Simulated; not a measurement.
## Al2O3 (R-3c):H_i (−1), local modes and isotope shifts

Which modes are local to H_i in Al2O3 (R-3c), and how do they shift with mass?

Program: an electronic-structure code. Level of theory: plane-wave PAW DFT, PBE; finite-displacement force constants among the atoms nearest to a defect, the others at rest; PAW set soft_1. Results are calculated unless marked as measured.

## 1. Set-up

The cell holds 81 atoms: 32 Al, 48 O and 1 H. Its edges and angles: a = 10.361 Å, b = 10.361 Å, c = 10.361 Å, α = 55.3°, β = 55.3°, γ = 55.3°. It derives from Al2O3 (space group R-3c). Nearest the centre at fractional (0.526, 0.352, 0.449): Al2 at 0.85 Å, O49 at 1.05 Å, H81 at 1.71 Å, O18 at 2.15 Å, O47 at 2.21 Å, Al53 at 2.28 Å, O20 at 2.36 Å, O26 at 2.37 Å. The cell carries charge −1.

The cell's shortest repeat is 9.6 Å.

## 2. Vibrational modes, charge −1

Forces under small displacements give the force constants. A mode that lives on the defect needs only the atoms around it, at up to six displacements each.

The 9 atoms nearest to the defect's light atom are displaced in turn, the others stay at rest.

File phon.qm1/input.yaml:

```yaml
crystal:
  lattice:
    - [4.80788353, 2.77583285, 8.7484142]
    - [-4.80788353, 2.77583285, 8.7484142]
    - [0.0, -5.5516657, 8.7484142]
  atoms:
    - { symbol: Al, position: [0.32768994032, 0.32607075223, 0.32728616962] }
    - { symbol: Al, position: [0.43638371571, 0.43475363457, 0.43598695077] }
[... 3 atom lines left out ...]
    - { symbol: O, position: [0.47190890587, 0.12427011259, 0.27966904454] }
[... 4 atom lines left out ...]
    - { symbol: Al, position: [0.32327447539, 0.32050634985, 0.82764626537] }
[... 2 atom lines left out ...]
    - { symbol: Al, position: [0.17690426483, 0.17519605558, 0.67557875945] }
[... 1 atom line left out ...]
    - { symbol: O, position: [0.47195614871, 0.12275847417, 0.77767195866] }
[... 1 atom line left out ...]
    - { symbol: O, position: [0.3751201597, 0.22071902296, 0.5301714086] }
[... 1 atom line left out ...]
    - { symbol: O, position: [0.2616996811, 0.46732922121, 0.63811104624] }
    - { symbol: Al, position: [0.32213872712, 0.82641642171, 0.32287628749] }
[... 3 atom lines left out ...]
    - { symbol: O, position: [0.22234280968, 0.52895360902, 0.37471181075] }
    - { symbol: O, position: [0.46896683033, 0.63687822844, 0.26129973021] }
[... 2 atom lines left out ...]
    - { symbol: O, position: [0.12439202245, 0.77644217363, 0.4715512437] }
[... 3 atom lines left out ...]
    - { symbol: Al, position: [0.07253209375, 0.57068862427, 0.5737702683] }
    - { symbol: Al, position: [0.1719532752, 0.67509266122, 0.67746873595] }
[... 3 atom lines left out ...]
    - { symbol: O, position: [0.36149014643, 0.73667626938, 0.53063220386] }
[... 2 atom lines left out ...]
    - { symbol: Al, position: [0.82804643909, 0.32165090308, 0.32173541025] }
[... 2 atom lines left out ...]
    - { symbol: Al, position: [0.67597310291, 0.17528139543, 0.17642444028] }
    - { symbol: O, position: [0.72321769235, 0.02335108046, 0.3740474974] }
    - { symbol: O, position: [0.97325980443, 0.12191625749, 0.27788754071] }
    - { symbol: O, position: [0.53057057407, 0.37349320027, 0.22194126953] }
    - { symbol: O, position: [0.87533444999, 0.21961013617, 0.02855122198] }
    - { symbol: O, position: [0.63850641539, 0.26007434854, 0.4685727498] }
    - { symbol: O, position: [0.77806812784, 0.47032660497, 0.12399042995] }
[... 2 atom lines left out ...]
    - { symbol: Al, position: [0.57417082983, 0.07090376561, 0.57192520837] }
    - { symbol: Al, position: [0.67786268099, 0.17032448481, 0.6763283523] }
[... 2 atom lines left out ...]
    - { symbol: O, position: [0.53103155821, 0.35986257972, 0.73789509435] }
    - { symbol: O, position: [0.8756046728, 0.22030867809, 0.52764442899] }
[... 3 atom lines left out ...]
    - { symbol: Al, position: [0.9256610132, 0.9231506071, 0.42598509018] }
    - { symbol: Al, position: [0.57231574559, 0.57254627499, 0.07212994989] }
    - { symbol: Al, position: [0.67671636854, 0.67624060809, 0.17154852318] }
    - { symbol: O, position: [0.73829166061, 0.52940598387, 0.36109006043] }
[... 7 atom lines left out ...]
    - { symbol: Al, position: [0.56361838404, 0.56198710555, 0.56321802851] }
[... 3 atom lines left out ...]
    - { symbol: O, position: [0.52808014762, 0.87248235701, 0.71952072307] }
[... 2 atom lines left out ...]
    - { symbol: O, position: [0.77995926701, 0.96602288325, 0.62602036927] }
    - { symbol: H, position: [0.49997866124, 0.49841030603, 0.49958570109] }
  host:
    repeats: [2, 2, 2]
    atoms:
      - { symbol: Al, position: [0.64788771, 0.64788771, 0.64788771] }
      - { symbol: Al, position: [0.85211229, 0.85211229, 0.85211229] }
      # ... 8 more atoms of the perfect host
total_charge: -1
basis:
  ecutwfc: 420
  xc_grid: 2
hamiltonian:
  xc: pbe
  pseudopotentials: { kind: paw, paw: { folder: soft_1 } }
kpoints:
  mp_grid: { grid: [1, 1, 1] }
scf:
  occupations: { method: fermi_dirac, width: 0.01 }
  max_iter: 80
output: {}
checkpoint:
  read: "../qm1.relax_smeared.run"
  write: "../phon.qm1.run"
  compress: false
  write_wavefunctions: false
  write_every: 100000
phonons:
  supercell: [1, 1, 1]
  displaced_sites: [1, 19, 25, 37, 48, 56, 64, 72, 80]
```

On the command line:

```console
> dft run input.yaml --threads 4 --pin off --max-ram 7536MiB --backend cpu --events-out ev --progress --plain --runs-dir out
```

Numbers of over 12 decimals in the logs are rounded to 6 here.

The log of the run:

```text
[... repeated set-up lines and file paths are left out, and long positions are rounded to six places ...]
Engine: dft, aarch64-unknown-linux-gnu
Pseudopotentials: kind: paw
Pseudopotential: Al, paw, valence charge 3, recommended cutoff 420 eV (normal), soft_1/Al.paw
Pseudopotential: O, paw, valence charge 6, recommended cutoff 420 eV (normal), soft_1/O.paw
Pseudopotential: H, paw, valence charge 1, recommended cutoff 420 eV (normal), soft_1/H.paw
Functional definition: PBE
  parameter kappa = 0.804
  parameter beta = 0.066725
  exchange = pbe_x(kappa = kappa, mu = beta*pi^2/3)
  correlation = pbe_c(beta = beta)
Crystal: 81 atoms, lattice volume = 700.532 Å³
Basis set: ecut = 420 eV, 13721 PW (Γ), exchange–correlation on 144×144×144 points (8 copies of the dense FFT grid, shifted against one another)
Bands: 274, of which v1, the nominal top of the filled ones, is band 193 counted from 1 (192 counted from 0)
Symmetry: 1 space group operations
k-points: 1
Non-local potential: Al, projectors of the file, l = 0: 2, l = 1: 2, l = 2: 1
Non-local potential: O, projectors of the file, l = 0: 2, l = 1: 2, l = 2: 1
Non-local potential: H, projectors of the file, l = 0: 2, l = 1: 1
PAW form: soft (Blöchl's): semilocal exchange-correlation on the pseudo side does not see the compensation charge
PAW one-centre angular grid: Al, 110 points (default); XC on 64 Gauss nodes
PAW one-centre angular grid: O, 110 points (default); XC on 64 Gauss nodes
PAW one-centre angular grid: H, 110 points (default); XC on 64 Gauss nodes
Initial density: read from a saved state, or passed on in memory by an earlier SCF of this step, an earlier step, the calling program or the single point that the run made first
Initial wavefunctions: those read from a saved state, or passed on in memory by an earlier step or the calling program
Functional: x = pbe(κ = 0.804, μ = 0.219515), c = pbe(β = 0.066725)
iter 1 solved again at ethr=1.73e-12 eV; its pass at ethr=3.10e-3 eV (dr2=6.67e-9 eV) is discarded
SCF iter   1: F=—  HF=-44558.364460 eV  |F-HF|=—  |Δ(HF+E_count)|=         —  Δρ=1.04e-6  dr2=6.65e-9  ethr=1.73e-12  ⟨swp⟩=3.0  Hψ=959  notcnv=0
preconditioner: auto → Resta (q_TF=auto, 2.470 Å⁻¹)  ε∞=3.6  [insulator: Δε(μ)=3.394 eV  Ē_g=17.196 eV  σ=0.010 eV  W_gap=1.00  n_scr=174 (ndim 8)  ℏωp=27.6 eV  f_vac=0.000  D(μ)=0.00/eV (n_scr^D=0)  ε∞_Penn≈3.6]
SCF iter   2: F=—  HF=-44558.364460 eV  |F-HF|=—  |Δ(HF+E_count)|=  1.31e-10  Δρ=5.28e-7  dr2=2.00e-9  ethr=1.72e-12  ⟨swp⟩=3.0  Hψ=419  notcnv=0
SCF iter   3: F=—  HF=-44558.364460 eV  |F-HF|=—  |Δ(HF+E_count)|=  5.02e-10  Δρ=2.82e-7  dr2=5.19e-10  ethr=1.00e-12  ⟨swp⟩=1.0  Hψ=274  notcnv=0
SCF iter   4: F=-44558.364460 eV  HF=-44558.364460 eV  |F-HF|=0.00e0  |Δ(HF+E_count)|=  5.82e-11  Δρ=3.66e-8  dr2=1.02e-11  ethr=1.00e-12  ⟨swp⟩=3.0  Hψ=857  notcnv=0
SCF 1 converged in 4 iterations: F = -44558.364460 eV  dr2 = 1.02e-11
[...]
SCF 2 converged in 8 iterations: F = -44558.364402 eV  dr2 = 1.46e-12
[...]
SCF 3 converged in 5 iterations: F = -44558.364403 eV  dr2 = 1.72e-12
[...]
SCF 4 converged in 8 iterations: F = -44558.364405 eV  dr2 = 1.07e-12
[...]
SCF 5 converged in 5 iterations: F = -44558.364401 eV  dr2 = 1.48e-12
[...]
SCF 6 converged in 8 iterations: F = -44558.364411 eV  dr2 = 1.17e-12
[...]
SCF 7 converged in 5 iterations: F = -44558.364411 eV  dr2 = 1.48e-12
[...]
SCF 8 converged in 8 iterations: F = -44558.364400 eV  dr2 = 9.57e-13
[...]
SCF 9 converged in 5 iterations: F = -44558.364399 eV  dr2 = 1.83e-12
[...]
SCF 10 converged in 8 iterations: F = -44558.364405 eV  dr2 = 1.55e-12
[...]
SCF 11 converged in 5 iterations: F = -44558.364407 eV  dr2 = 2.47e-12
[...]
SCF 12 converged in 8 iterations: F = -44558.364412 eV  dr2 = 1.24e-12
[...]
SCF 13 converged in 5 iterations: F = -44558.364410 eV  dr2 = 2.08e-12
[...]
SCF 14 converged in 8 iterations: F = -44558.364405 eV  dr2 = 1.86e-12
[...]
SCF 51 converged in 5 iterations: F = -44558.364402 eV  dr2 = 2.69e-12
[...]
SCF 52 converged in 8 iterations: F = -44558.364402 eV  dr2 = 1.23e-12
[...]
SCF 53 converged in 5 iterations: F = -44558.364404 eV  dr2 = 2.08e-12
[...]
SCF 54 converged in 8 iterations: F = -44558.364413 eV  dr2 = 1.23e-12
[...]
SCF 55 converged in 5 iterations: F = -44558.364409 eV  dr2 = 2.24e-12
SCF converged after 4 iterations
Free energy (F): -44558.364460 eV
Harris-Foulkes:  -44558.364460 eV  (|F-HF|=0.00e0)
Internal energy: -44558.364460 eV  (E = F + TS)
E sigma→0 (E₀):  -44558.364460 eV
Fermi energy:    11.657326 eV
--- Per-component energies (eV) ---
  E_band       = 441.430026
  E_kinetic    = 9132.319763
  E_local      = -15898.724991  (includes V_loc(G=0)·N_el)
  E_nonlocal   = 2806.483452
  E_hartree    = 6046.066499
  E_xc         = -4748.136573
  E_vxc        = -5462.070369  (∫ρ·V_xc dr)
  E_paw        = -22860.750335  (= ΣΔE_a)
  E_vpaw       = -2228.747654  (= ΣTr[D̂ρ^β])
  E_aug_tail   = 0.036811  (compensation charges beyond the density's cutoff)
  E_ewald      = -19035.659086
  E_smearing   = -0.000000  (= −TS)
  E_closure    = -0.000000  (closes the sum)
  E_deformation_potential = -18.183677  (in the stress; not in F)
  Σ components = -44558.364460   (vs F -44558.364460, Δ=0.00e0)
--- Forces (eV/Å), atoms counted from 1 ---
  atom   1  Al     0.00028999    -0.00104574     0.00005374
  atom   2  Al     0.00010131     0.00007470     0.00108843
  [... 15 atoms left out ...]
  atom  18  O     -0.00066442    -0.00049419    -0.00059026
  [... 1 atom left out ...]
  atom  20  O     -0.00024717     0.00089815     0.00008060
  [... 5 atoms left out ...]
  atom  26  O      0.00023779     0.00032804    -0.00071826
  [... 14 atoms left out ...]
  atom  41  Al    -0.00013020    -0.00020665    -0.00058558
  [... 5 atoms left out ...]
  atom  47  O      0.00017281     0.00007416    -0.00017824
  [... 1 atom left out ...]
  atom  49  O     -0.00142905    -0.00003795    -0.00024671
  [... 3 atoms left out ...]
  atom  53  Al    -0.00044815     0.00093116     0.00134332
  atom  54  Al     0.00004439     0.00040130    -0.00052975
  [... 26 atoms left out ...]
  atom  81  H      0.00111007    -0.00084227    -0.00035671
  max |Σ_I F_I| component: 6.82e-7 eV/Å
--- Band table (eV) ---
  k-point 0: bands = ["-11.6527", "-10.7113", "-10.7020", "-10.6080", [... 266 left out ...] "20.3189", "20.3190", "20.3355", "20.3357"]
--- Phonons: 54 displaced members + reference (amplitude 0.0025 Å, Σ member SCF iterations 351) ---
  symmetry images taken by strict's conditions (phonons.symmetry_images: auto; settled by no image being taken that strict refuses)
  force constants formed among 9 of 81 sites (Al 1, O 19, O 25, O 37, O 48, O 56, O 64, Al 72, H 80); the other 72 at rest. The modes move the named sites alone.
  the frequencies, the zero-point energy and the sums are of the block with the acoustic sum rule laid on its rows. Row sums over every site: 4.2e-4 eV/Å² at the most
  transpose residual: 2.3e-4 eV/Å²
  largest component of a force at the reference: 1.5e-3 eV/Å on a named site, 2.2e-3 eV/Å on a site at rest
  frequencies among the named sites at Γ of the cell (cm⁻¹): 254.83 313.02 313.03 350.89 366.84 366.84 418.07 427.41 427.42 447.40 447.41 467.13 521.15 543.45 543.46 594.36 598.29 598.30 605.10 605.46 605.47 619.99 620.00 630.02 1298.61 1298.65 2083.06
  unstable modes among the named sites: 0
  frequencies as built, with no sum rule (cm⁻¹): 254.82 313.02 313.03 350.89 366.84 366.84 418.06 427.41 427.42 447.40 447.40 467.13 521.15 543.45 543.46 594.35 598.29 598.29 605.10 605.45 605.48 619.99 620.00 630.02 1298.61 1298.66 2083.04
  zero-point energy: 1.014541 eV/cell   skipped modes (ω ≤ 0): 0
  not written: the harmonic force-constant file, the file of eigenvectors (these modes' are written with the force constants), the density of states and the dispersion, which are of every site
```

Elapsed: 3.1 min, on 4 threads of Arm Neoverse V2, shared host; peak memory 0.95 GiB; 12 min of CPU time.

Frequencies (cm⁻¹): 255, 313, 313, 351, 367, 367, 418, 427, 427, 447, 447, 467, 521, 543, 543, 594, 598, 598, 605, 605, 605, 620, 620, 630, 1299, 1299, 2083.

The highest modes, neighbours within 0.3 cm⁻¹ together, with the atoms that hold the largest share of the mass-weighted motion:

| mode (cm⁻¹) | modes | mostly on | share |
| --- | --- | --- | --- |
| 2083 | 1 | H81 | 0.98 |
| 1299 | 2 | H81 | 0.94 |
| 630 | 1 | 6 O atoms | 0.98 |
| 620 | 2 | 6 O atoms | 0.85 |
| 605 | 2 | 6 O atoms | 0.88 |
| 605 | 1 | 6 O atoms | 0.96 |
| 598 | 2 | 6 O atoms | 0.96 |
| 594 | 1 | 6 O atoms | 0.99 |

Displacements in the mode at 2083 cm⁻¹, the longest set to 1:

| atom | x | y | z |
| --- | --- | --- | --- |
| H81 | 0.00 | 0.00 | -1.00 |

The same force constants with one atom's mass changed (harmonic; one of equivalent atoms and modes; a selection: the three modes with most weight on each atom were tried, and rows pass where the shift fits the atom's share). 0.113 u is the muon, whose zero-point motion makes the harmonic value poor.

| atom | mass (u) | new mass (u) | mode (cm⁻¹) | with the new mass (cm⁻¹) | old over new |
| --- | --- | --- | --- | --- | --- |
| H81 | 1.008 | 0.113 | 2083 | 6158 | 0.338 |
| H81 | 1.008 | 0.113 | 1299 | 3780 | 0.344 |
| H81 | 1.008 | 2.014 | 2083 | 1489 | 1.399 |
| H81 | 1.008 | 2.014 | 1299 | 949 | 1.369 |
| H81 | 1.008 | 3.016 | 2083 | 1230 | 1.694 |
| H81 | 1.008 | 3.016 | 1299 | 805 | 1.612 |
| O38 | 15.999 | 17.999 | 598 | 592 | 1.011 |
| O26 | 15.999 | 17.999 | 447 | 442 | 1.013 |
| O26 | 15.999 | 17.999 | 427 | 422 | 1.012 |

## 3. Outcome

| Property | Result |
| --- | --- |
| atoms displaced | 9 |
| highest modes | 2083, 1299 (2 modes), 630, 620 (2 modes) cm⁻¹ |
| highest mode lies on | H81, share 0.98 |

**Reading.** The highest mode among the displaced atoms lies at 2083 cm⁻¹, with a share of 0.98 on H81. More than 3 % above the host's highest zone-centre mode (863 cm⁻¹, from a linear-response run of the host's unit cell, which may be at another functional or a lower cutoff, so it is good to some per cent) lie 2083 cm⁻¹ (H81), 1299 cm⁻¹ (2 modes, H81). A mode above the host's spectrum can't spread into the crystal, and holding atoms can only lower the highest mode, so that one is local unless the host has higher modes off the zone centre. In the relaxed cell the nearest neighbours of H81 are Al73 at 1.67 Å, Al2 at 1.67 Å and O38 at 2.15 Å. Whether the electrons beyond those of H⁺ bind to the hydrogen or fill the cell's lowest conduction state wasn't tested here; in the second case these are the modes of H⁺ beside free electrons. Deuterium moves the 2083 cm⁻¹ mode to 1489 cm⁻¹, a ratio of 1.399 against √2 = 1.414 for a hydrogen on a fixed wall. These values are harmonic: anharmonicity lowers a free stretch of hydrogen by some per cent, and for hydrogen in a short hydrogen bond or a bridge it is much larger. Limits: harmonic modes at zero temperature, the far atoms held, one cell of 81 atoms sampled at the zone centre, and PBE's own bond lengths, which move frequencies by a few per cent.

[Logs are printed without paths, hosts, clocks, repeated set-up lines and the standing remarks that a program may print on its own settings, such as how far it seeks lower states.]

[Hosts, paths, dates, database ids (printed as entryN), source tags and the programs' standing remarks are cut or masked in the printed files.]

[For some hosts the program warned that the k-mesh of the response run may be too coarse for force constants and the static dielectric constant; such warnings are not shown here.]
